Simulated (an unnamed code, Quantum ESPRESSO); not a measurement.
# Bands by layer and vacuum level of monolayer H-MoTe2, part 3 of 6

Wanted: the bands by layer, the work function or ionisation potential, and valence spectra of monolayer H-MoTe2.

From the literature, measured:
- Band energy, valence band maximum at K minus valence band top at Gamma: 0.615 eV (ARPES (He I, 21.2 eV); pristine exfoliated monolayer, measured at 30-40 K). “Direct Measurement of the Electronic Structure and band gap nature of atomic-layer-thick 2H-MoTe2”, 2020, arxiv:2001.05894.
- Spin–orbit splitting, valence band spin splitting at K: 212 meV (ARPES, Gaussian fit of EDC; pristine exfoliated monolayer, measured at 30-40 K). “Direct Measurement of the Electronic Structure and band gap nature of atomic-layer-thick 2H-MoTe2”, 2020, arxiv:2001.05894.

The unnamed code and Quantum ESPRESSO 7.5; DFT, PBE, plane-wave PAW, default files, scalar-relativistic (the session's first sound run).

So far, gap on the k-mesh (eV): step 2 (the crystal that the slab is cut from) 0.760.

## Step 4: Bands by layer (continued)

Shapes are the site's partial DOS without matrix elements, which overweights lines from ligand s bands. Emission peaks, by row:

```csv
line,energy (eV),height (%)
Mo L-beta2,-10.52,10.69
Mo L-beta2,-1.223,100
```

The spectra weight each projected shell by its atomic cross section (Dirac–Hartree–Slater) and angular factor, for linear light with the analyser at 30° from the polarisation. Broadening, on top of any smearing of the DOS itself: a Gaussian of 0.3 eV and a Lorentzian of 0.05 eV plus 0.03 times the binding energy (full widths), Fermi edge at 77 K. Each atom is damped by exp[−depth/(λ cos θ)], θ = 30° from the normal, λ from the universal curve. Curves are cut 10 eV under the photon energy, above any shell that the free atom's threshold puts out of reach, or at the lower edge of the window: 11.2 eV at 21.2 eV, 14.4 eV at 40.8 eV, 14.4 eV at 1253.6 eV, 14.4 eV at 1486.7 eV and 14.4 eV at 8047.8 eV. A star in tables and legends marks shells that hold the states left over by the projection (1.1 % of the filled ones), a stand-in for orbitals that the files don't project on. Dipole terms alone, which is rough above 3 keV; no background, satellites or final-state effects.

Share of each shell in the spectrum's area (%), by photon energy:

```csv
shell,21.2 eV,40.8 eV,1253.6 eV,1486.7 eV,8047.8 eV
Te 5s,0.2,2.6,24.5,26.3,52.1
Te 5p,42.7,14.4,38.2,40.6,42.1
Mo 5s,0.0,0.2,1.0,1.0,1.9
Mo 4d,57.0,82.7,35.9,31.6,3.8
```

Cross sections used, in Mb an electron:

```csv
shell,21.2 eV,40.8 eV,1253.6 eV,1486.7 eV,8047.8 eV
Te 5s,0.034,0.053,0.0011,8.4e-4,3.3e-5
Te 5p,1.4,0.15,8.5e-4,6.2e-4,1.4e-5
Mo 5s,0.022,0.027,2.9e-4,2.2e-4,7.6e-6
Mo 4d,5.0,1.6,0.0014,8.4e-4,2.5e-6
```

Regions along c: top from 10.7 to 15.1 Å, middle from 8.7 to 9.9 Å.

States with weight above 0.08 nearest the zero at K of the zone, within the window kept, -5.5 to 4.3 eV (levels that the program groups as degenerate share a row):

```csv
E (eV),"weight, total","weight, top","weight, middle"
-4.41,1.00,0.31,0.06
-3.84,1.00,0.28,0.16
-3.00,1.00,0.39,0.03
-2.93,1.00,0.23,0.37
-1.78,1.00,0.24,0.24
0.00,1.00,0.08,0.71
1.16,1.00,0.03,0.63
1.84,1.00,0.22,0.37
2.58,1.00,0.10,0.65
4.12,1.00,0.14,0.40
```

States with weight above 0.08 nearest the zero at Γ of the zone, within the window kept, -5.5 to 4.3 eV (levels that the program groups as degenerate share a row):

```csv
E (eV),"weight, total","weight, top","weight, middle"
-5.02,1.00,0.22,0.38
-1.82,1.00,0.32,0.07
-1.62,2.00,0.14,1.30
-0.84,2.00,0.19,0.83
-0.54,1.00,0.15,0.34
3.15,2.00,0.62,0.30
3.43,2.00,0.65,0.44
4.12,1.00,0.31,0.03
```

States with weight above 0.08 nearest the zero at M of the zone, within the window kept, -5.5 to 4.3 eV (levels that the program groups as degenerate share a row):

```csv
E (eV),"weight, total","weight, top","weight, middle"
-3.34,1.00,0.20,0.42
-2.27,1.00,0.16,0.29
-1.69,1.00,0.28,0.19
-0.77,1.00,0.13,0.44
-0.25,1.00,0.30,0.15
1.47,1.00,0.05,0.79
1.78,1.00,0.08,0.61
3.31,1.00,0.20,0.30
3.70,1.00,0.27,0.30
3.99,1.00,0.23,0.33
```

The largest force component on a free atom is 0.131 eV/Å. The relaxation held a dispersion term that this run leaves out, so the two needn't agree; the term doesn't enter the levels.

## Step 5: With spin–orbit coupling

This step: DFT, PBE, plane-wave PAW, default files, with spin-orbit coupling (unnamed code).

Spin–orbit coupling splits and shifts levels of heavy atoms, so the bands are solved again with spinors.

Contents of input.yaml:

```yaml
crystal:
  lattice:
    - [3.5182000002, 0.0, 0.0]
    - [-1.7591000001, 3.0468505758, 0.0]
    - [0.0, 0.0, 18.6051888]
  atoms:
    - { symbol: Te, position: [0.6666666667, 0.3333333333, 0.5973985553] }
    - { symbol: Mo, position: [0.3333333333, 0.6666666667, 0.5] }
    - { symbol: Te, position: [0.6666666667, 0.3333333333, 0.4026014447] }
kpoints:
  mp_grid: { grid: [12, 12, 1] }
  band_path:
    path:
      - [0.3333333333333, 0.3333333333333, 0.0]
      - [0.0, 0.0, 0.0]
      - [0.5, 0.0, 0.0]
      - [0.3333333333333, 0.3333333333333, 0.0]
    npoints: 20
scf:
  occupations: { method: fermi_dirac, width: 0.02 }
  n_extra_bands: 16
hamiltonian:
  xc: pbe
  pseudopotentials: { kind: paw_fr }
output:
  forces: true
  write_potential: true
  volumetric_format: []
  fatbands: true
magnetization:
  noncollinear: true
  spin_orbit: true
```

The run is started by

```bash
$ dft run input.yaml --threads 8 --pin off --max-ram 14336MiB --backend cpu --events-out ev --progress --plain --runs-dir out
```

Numbers of over 12 decimals in the logs are rounded to 6 here.

The log of the run:

```text
[...]
non-collinear run that drives no moment, with spin-orbit: no starting moment large enough to seed its density (crystal.atoms[].spin), no starting occupations that ask for one, no magnetisation constraint and no magnetic field, so the semilocal B_xc is pinned to zero
Crystal: 3 atoms, lattice volume = 199.437 Å³
Basis set: ecut = 420 eV, 3873 PW (Γ), exchange–correlation on 48×48×250 points (8 copies of the dense FFT grid, shifted against one another)
Bands: 62, of which v1, the nominal top of the filled ones, is band 46 counted from 1 (45 counted from 0)
Symmetry: 12 space group operations + 12 with time reversal
[...]
k-points: 19 of 144 (time reversal used)
Projection manifold: j_resolved (fully-relativistic pseudo-atomic orbitals)
[...]
SCF iter   1: F=—  HF=-18923.970154 eV  |F-HF|=—  |Δ(HF+E_count)|=         —  Δρ=3.02e-2  dr2=2.48e0  dr2_m=0.00e0 (ungated)  ethr=3.10e-3  |M|=0.00e0 ∫|m|=0.00e0 μB  |m|>n=0.0e0 m-floor=0.0e0 τ_xc=0.0e0  β_m=0.30  ⟨swp⟩=10.6  Hψ=6908  notcnv=0  defer=37
[...]
spin=Noncollinear: Resta preconditioning applied to the charge; magnetization (m_x, m_y, m_z) channels mix plain (no charge-response kernel on spin).
SCF iter   2: F=—  HF=-18923.499530 eV  |F-HF|=—  |Δ(HF+E_count)|=   4.71e-1  Δρ=1.35e-2  dr2=8.68e-1  dr2_m=0.00e0 (ungated)  ethr=3.10e-3  |M|=0.00e0 ∫|m|=0.00e0 μB  |m|>n=0.0e0 m-floor=0.0e0 τ_xc=0.0e0  β_m=0.35  ⟨swp⟩=2.3  Hψ=1754  notcnv=0  defer=160
[...]
SCF iter   9: F=-18923.311095 eV  HF=-18923.311095 eV  |F-HF|=7.75e-10  |Δ(HF+E_count)|=   5.96e-8  Δρ=1.34e-6  dr2=4.00e-9  dr2_m=0.00e0 (ungated)  ethr=2.17e-10  |M|=0.00e0 ∫|m|=0.00e0 μB  |m|>n=0.0e0 m-floor=0.0e0 τ_xc=0.0e0  ⟨swp⟩=21.2  Hψ=10416  notcnv=0
SCF 1 converged in 9 iterations: F = -18923.311095 eV  dr2 = 4.00e-9
[...]
SCF converged after 9 iterations
Magnetization: |M| = 0.0000 μB,  M = (+0.0000, +0.0000, +0.0000) μB
Absolute magnetization: 0.0000 μB (∫|m|)
  site 0: m = (+0.0000, +0.0000, +0.0000) μB, |m| = 0.0000 μB  (R = 1.12 Å)
  site 1: m = (+0.0000, +0.0000, +0.0000) μB, |m| = 0.0000 μB  (R = 1.12 Å)
  site 2: m = (+0.0000, +0.0000, +0.0000) μB, |m| = 0.0000 μB  (R = 1.12 Å)
Free energy (F): -18923.311095 eV
[...]
Internal energy: -18923.311095 eV  (E = F + TS)
E sigma→0 (E₀):  -18923.311095 eV
Fermi energy:    2.243173 eV
[...]
--- Forces (eV/Å), atoms counted from 1 ---
  atom   1  Te    -0.00000000     0.00000000     0.14305775
  atom   2  Mo    -0.00000000    -0.00000000     0.00000000
  atom   3  Te     0.00000000     0.00000000    -0.14305775
  max |Σ_I F_I| component: 3.12e-17 eV/Å
--- Band table (eV; the first three rows and the last of 19) ---
  k-point 0: bands = [... 42 lower, 0.8984, 0.8984, 1.1335, 1.1335, 4.4263, 4.4263, 4.7328, 4.7328, ... 12 higher]
  k-point 1: bands = [... 42 lower, 0.8865, 0.8865, 1.1316, 1.1316, 4.2253, 4.2253, 4.3480, 4.3480, ... 12 higher]
  k-point 2: bands = [... 42 lower, 0.7937, 0.7937, 1.0598, 1.0598, 3.5654, 3.5654, 3.8136, 3.8136, ... 12 higher]
  k-point 18: bands = [... 42 lower, -0.1747, -0.1465, 1.5171, 1.7348, 2.7547, 2.7912, 3.4321, 3.4997, ... 12 higher]
```

Wall time 72 s (8 threads of Arm Neoverse N1, shared host); peak memory 1.9 GiB; 9.4 min of CPU time.

Numbers from this step:

- free energy: -18923.3111 eV
- Fermi energy: 2.243 eV
- gap on the k-mesh: 1.020 eV
- gap on the path: 1.020 eV
- least direct gap on the path: 1.020 eV
- valence top on path: 0 eV
- ionisation potential, upper face: 4.711 eV
- upper vacuum level less the lowest empty level (Kohn–Sham affinity): 3.691 eV
- ionisation potential, lower face: 4.711 eV

Electronic bands along the path, in eV, zero at the valence-band maximum; v1 is the highest filled band, c1 the lowest empty one:

```csv
point,v4,v3,v2,v1,c1,c2,c3,c4
K,-1.91,-1.88,-0.22,0.00,1.02,1.06,1.70,1.76
halfway,-1.18,-0.83,-0.67,-0.59,1.14,1.22,1.70,1.79
Γ,-0.84,-0.84,-0.60,-0.60,2.69,2.69,3.00,3.00
halfway,-1.03,-1.03,-0.89,-0.89,1.38,1.38,2.04,2.04
M,-0.88,-0.88,-0.34,-0.34,1.34,1.34,1.67,1.67
halfway,-1.74,-1.73,-0.39,-0.20,1.32,1.32,1.88,1.99
K,-1.91,-1.88,-0.22,0.00,1.02,1.06,1.70,1.76
```

Side by side:

```csv
quantity,this run,base run,difference
"ionisation potential, upper face (eV)",4.7106,4.8419,-0.131
upper vacuum level less the lowest empty level (Kohn–Sham affinity) (eV),3.6907,3.687,0.00370
gap on the k-mesh (eV),1.0199,1.1549,-0.135
```

The two runs differ clearly in the gap on the k-mesh: 1.02 eV against 1.15 eV.

## Step 6: With LDA

This step: DFT, LDA, plane-wave PAW, default files, scalar-relativistic (unnamed code).

The run is repeated with LDA on the same cell, to see how much the levels hang on the functional.

Contents of input.yaml:

```yaml
crystal:
  lattice:
    - [3.5182000002, 0.0, 0.0]
    - [-1.7591000001, 3.0468505758, 0.0]
    - [0.0, 0.0, 18.6051888]
  atoms:
    - { symbol: Te, position: [0.6666666667, 0.3333333333, 0.5973985553] }
    - { symbol: Mo, position: [0.3333333333, 0.6666666667, 0.5] }
    - { symbol: Te, position: [0.6666666667, 0.3333333333, 0.4026014447] }
kpoints:
  mp_grid: { grid: [12, 12, 1] }
scf:
  occupations: { method: fermi_dirac, width: 0.02 }
  n_extra_bands: 8
hamiltonian:
  xc: lda
  pseudopotentials: { kind: paw }
output:
  forces: true
  write_potential: true
  volumetric_format: []
  eigenstates:
    kpoints:
      - [0.33333333, 0.33333333, 0.0]
      - [0.31666667, 0.31666667, 0.0]
      - [0.3, 0.3, 0.0]
      - [0.28333333, 0.28333333, 0.0]
      - [0.26666667, 0.26666667, 0.0]
      - [0.25, 0.25, 0.0]
      # [... 40 more points ...]
      - [0.36666667, 0.26666667, 0.0]
      - [0.35, 0.3, 0.0]
    e_range: [-8.0, 6.0]
    unfold:
      supercell_matrix: [[1, 0, 0], [0, 1, 0], [0, 0, 1]]
      layers:
        axis: 3
        edges: [0.187608, 0.426951, 0.467751, 0.532249, 0.573049, 0.812392]
```

The log of the run:

```text
[...]
Crystal: 3 atoms, lattice volume = 199.437 Å³
Basis set: ecut = 420 eV, 3873 PW (Γ)
Bands: 31, of which v1, the nominal top of the filled ones, is band 23 counted from 1 (22 counted from 0)
Symmetry: 12 space group operations
[...]
k-points: 19 of 144 (time reversal used)
[...]
SCF iter   1: F=—  HF=-18497.937175 eV  |F-HF|=—  |Δ(HF+E_count)|=         —  Δρ=4.60e-3  dr2=2.15e-2  ethr=1.77e-3  ⟨swp⟩=10.3  Hψ=3164  notcnv=0
[...]
SCF iter   8: F=-18497.934823 eV  HF=-18497.934823 eV  |F-HF|=7.24e-10  |Δ(HF+E_count)|=   3.97e-8  Δρ=1.08e-6  dr2=5.93e-9  ethr=2.17e-10  ⟨swp⟩=17.7  Hψ=4377  notcnv=0
SCF 1 converged in 8 iterations: F = -18497.934823 eV  dr2 = 5.93e-9
[...]
SCF converged after 8 iterations
Free energy (F): -18497.934823 eV
[...]
Internal energy: -18497.934823 eV  (E = F + TS)
E sigma→0 (E₀):  -18497.934823 eV
Fermi energy:    1.892790 eV
[...]
--- Forces (eV/Å), atoms counted from 1 ---
  atom   1  Te     0.00000000     0.00000000    -0.51187753
  atom   2  Mo     0.00000000    -0.00000000     0.00000000
  atom   3  Te    -0.00000000     0.00000000     0.51187753
  max |Σ_I F_I| component: 1.39e-17 eV/Å
--- Band table (eV; the first three rows and the last of 19) ---
  k-point 0: bands = [... 19 lower, -0.2883, 0.4907, 0.4907, 0.7952, 4.4622, 4.4622, 4.7322, 4.7322, ... 4 higher]
  k-point 1: bands = [... 19 lower, -0.2075, 0.3619, 0.5635, 0.7926, 4.0530, 4.1523, 4.5236, 4.5423, ... 4 higher]
  k-point 2: bands = [... 19 lower, 0.0211, 0.0454, 0.5043, 0.7272, 3.2763, 3.5208, 4.0425, 4.7160, ... 4 higher]
  k-point 18: bands = [... 19 lower, -1.6501, -1.5680, -0.4296, 1.3187, 2.4669, 3.1624, 3.9011, 5.4276, ... 4 higher]
```

The job ended after 9.5 s (8 threads; peak memory 0.67 GiB).

This step gave:

```yaml
free_energy: -18497.9348 eV
fermi_energy: 1.893 eV
gap_on_the_k_mesh: 1.148 eV
ionisation_potential_upper_face: 5.116 eV
upper_vacuum_level_less_the_lowest_empty_level_kohn_sham_affinity: 3.968 eV
ionisation_potential_lower_face: 5.116 eV
```

A(k,E), total over k along the path and E. Zero: valence-band maximum.

Ten even steps from '0' (0.0 eV⁻¹) to '9' (5.3 eV⁻¹), each cell a mean:
```
233100000000100000001134321332
000223333336763333322345643000
000000000277578310002310020000
321000014540002644420000002433
335665766200000142222132333233
133333320000000002334444333331
100000000000000000000000000001
000000000000000000000000000000
323221000000000000000233332323
000013566578887654554333100000
000221233541113566443100120000
332002112269997202343322244233
000120224630002630002332322200
566533352000000025100000013565
123335410000000001543233323321
310121100000000000023000000013
654422233000000022331321123245
112100000332223200002201112321
000000000000000000000133321000
000000000000000000000000000000
000000000000000000000000000000
000000000000000000000000000000
```
Columns: k along the path (Å⁻¹) from 0 to 2.82; rows upwards: E (eV) from -7.13 to 4.18.

Peaks of A(k,E) at the labelled points: for each region the eleven nearest the zero at most, each over 6 % of that point's highest, and the highest may be left out; weight and spread sum the levels within three half widths or 0.3 eV, so near peaks share levels. Peaks of the spectral function, the first 40 of 84 rows:

```csv
point,weight on,E (eV),A (1/eV),weight near the peak,rms spread of levels (eV)
K,total,-4.53,7.089,2,0.073
K,total,-4.39,7.112,2,0.073
K,total,-3.81,6.468,1,0
K,total,-2.97,8.211,2,0.041
K,total,-2.89,8.112,2,0.041
K,total,-1.75,6.393,1,0
K,total,-0.01,6.311,1,0
K,total,1.15,6.342,1,0
K,total,1.83,6.217,1,0
K,total,2.57,6.249,1,0
K,total,4.11,6.345,1,0
K,top,-4.53,1.799,0.554,0.072
K,top,-4.39,2.137,0.554,0.072
K,top,-3.81,1.849,0.286,0
K,top,-2.97,2.89,0.619,0.04
K,top,-1.75,1.559,0.244,0
K,top,-0.01,0.521,0.082,0
K,top,1.15,0.208,0.031,0
K,top,1.83,1.379,0.223,0
K,top,2.57,0.605,0.096,0
K,top,4.11,0.873,0.137,0
K,middle,-4.53,1.078,0.226,0.066
K,middle,-4.39,0.533,0.226,0.066
K,middle,-3.81,1.014,0.157,0
K,middle,-2.89,2.44,0.403,0.021
K,middle,-1.75,1.52,0.237,0
K,middle,-0.01,4.501,0.715,0
K,middle,1.15,3.98,0.629,0
K,middle,1.83,2.319,0.37,0
K,middle,2.57,4.056,0.651,0
K,middle,4.11,2.518,0.397,0
Γ,total,-4.99,6.172,1,0
Γ,total,-1.81,7.152,3,0.092
Γ,total,-1.61,13.18,3,0.092
Γ,total,-0.83,12.96,2,0
Γ,total,-0.53,6.736,1,0
Γ,total,3.13,12.72,4,0.135
Γ,total,3.41,13.19,4,0.135
Γ,top,-4.99,1.344,0.218,0
Γ,top,-1.81,2.078,0.454,0.09
```

From the valence-band maximum. Planar mean, electrostatic potential against z:

z (Å), planar mean, electrostatic potential (eV) and a bar from the least value:
```
        0        5.1 ##############################
        1        5.1 ##############################
        2        5.1 ##############################
        3        5.1 ##############################
        4        5.1 ##############################
        5        5.1 ##############################
        6        4.1 ############################
        7       -2.9 ################
        8       -3.8 ##############
        9      -11.8 
       10       -5.7 ###########
       11        0.1 #####################
       12       -0.6 ####################
       13        4.8 #############################
       14        5.1 ##############################
       15        5.1 ##############################
       16        5.1 ##############################
       17        5.1 ##############################
       18        5.1 ##############################
```

Levels are drawn here with a half width of 0.05 eV, so heights of A(k,E) don't compare between steps with other widths.

The two runs compared:

```csv
quantity,this run,base run,difference
"ionisation potential, upper face (eV)",5.1162,4.8419,0.274
upper vacuum level less the lowest empty level (Kohn–Sham affinity) (eV),3.968,3.687,0.281
gap on the k-mesh (eV),1.1482,1.1549,-0.00668
```

The two runs differ clearly in the upper vacuum level less the lowest empty level (Kohn–Sham affinity): 3.97 eV against 3.69 eV.

(Part 3 of 6 ends here.)

[Logs are printed without paths, hosts, clocks, repeated set-up lines and the standing remarks that a program may print on its own settings, such as how far it seeks lower states.]

[Hosts, paths, dates, database ids (printed as entryN), source tags and the programs' standing remarks are cut or masked in the printed files.]

[Maps of the electrostatic potential energy from the unnamed code leave out the sawtooth potential of an applied field or a dipole correction, so their vacuum need not be flat; work functions include it.]
